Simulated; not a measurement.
# Gap against volume in polycarbonate of ethylene with Li+ FSI- (capped chains of 2 units), from a frame at 250 K, (94 atoms)

Density of this cell: 1.38 g/cm³. The cell holds 94 atoms: 24 C, 22 O, 42 H, 1 N, 2 S, 2 F and 1 Li. Cell: a = 9.934 Å, b = 9.726 Å, c = 10.028 Å, α = 87.1°, β = 90.1°, γ = 90.5°. The starting structure: 3 polycarbonate of ethylene chains of 2 units with methyl end groups, 1 Li+, 1 FSI- placed at random, at 1.42 g/cm³; overlaps pushed apart, then 20 ps at 800 K with Joung-Cheatham ions (J. Phys. Chem. B 112, 9020 (2008)); MMFF94 bonds, angles, torsions, charges and radii (Halgren, J. Comput. Chem. 17, 490 (1996)) in harmonic and 12-6 forms; charges of ions scaled by 0.8. Snapshot after 30 ps at 250 K and fixed volume.

Calculated with an electronic-structure code: Kohn-Sham DFT, PBE+D3(BJ), PAW (set soft_2), plane waves; cutoff 420 eV, Γ point, fixed occupations. The relaxed cell was scaled evenly and the atoms were relaxed at each volume. The gap is that between the highest filled and the lowest empty Kohn-Sham level on the run's k-points.

| volume (Å³/atom) | gap (eV) |
| --- | --- |
| 9.2653 | 5.745 |
| 9.6771 | 5.724 |
| 9.9859 | ? |
| 10.295 | 5.581 |
| 10.604 | 5.508 |
| 10.912 | 5.437 |

**Question.** Fit a straight line in ln V to the rows given and interpolate to the withheld row.

Worked fit:

A volume deformation potential makes the spacing linear in u = ln(V/V0), with V0 = 10.295 Å³ the relaxed volume; v is the spacing.

```
u = ln(V/V0)  v (eV)
   -0.105360  5.7454
  -0.0618753  5.7242
           0  5.5811
   0.0295585  5.5079
   0.0582695  5.4372
```

With n = 5: mean u = -0.0158815, mean v = 5.59916, Σ(u − ū)² = 0.017937, Σ(u − ū)(v − v̄) = -0.035280. Slope b = -0.035280 / 0.017937 = -1.9668; intercept a = v̄ − b ū = 5.5679.

At the withheld volume u = -0.03046, and v = a + b u.

Prediction at 9.9859: 5.628 eV. The run gave 5.652 eV, so the fit is low by 0.024 eV (0.43 % of the value).

The slope, -1.97 eV, says that the spacing narrows on expansion. Among the rows given, the largest miss of the fit is at 9.6771, by 0.035 eV (11 % of the range of the table).

Limits: The table spans 16 % in volume, wide for a linear law. Semilocal functionals tend to put gaps under measured ones. Only the Γ point is sampled. Defect or tail levels can set the spacing of a disordered cell.

Wall times in the study that this comes from, which may hold more runs than are used here (PBE+D3(BJ), LiH42C24S2NO22F2, 94 atoms, k-mesh 1×1×1, cutoff 420 eV), all on 4 threads of Arm Neoverse V2, shared host:

| run | runs | wall time |
| --- | --- | --- |
| SCF and DOS | 1 | 8.3 s |
| relaxation of atoms | 5 | 41 to 59 s each |

[Logs are printed without paths, hosts, clocks, repeated set-up lines and the standing remarks that a program may print on its own settings, such as how far it seeks lower states.]

[Hosts, paths, dates, database ids (printed as entryN), source tags and the programs' standing remarks are cut or masked in the printed files.]

[The MMFF94 radii named for the starting cell were scaled by 0.96; in molecules described by MMFF94, hydrogen bound to N, O or S took a small fixed 12-6 site in their place.]
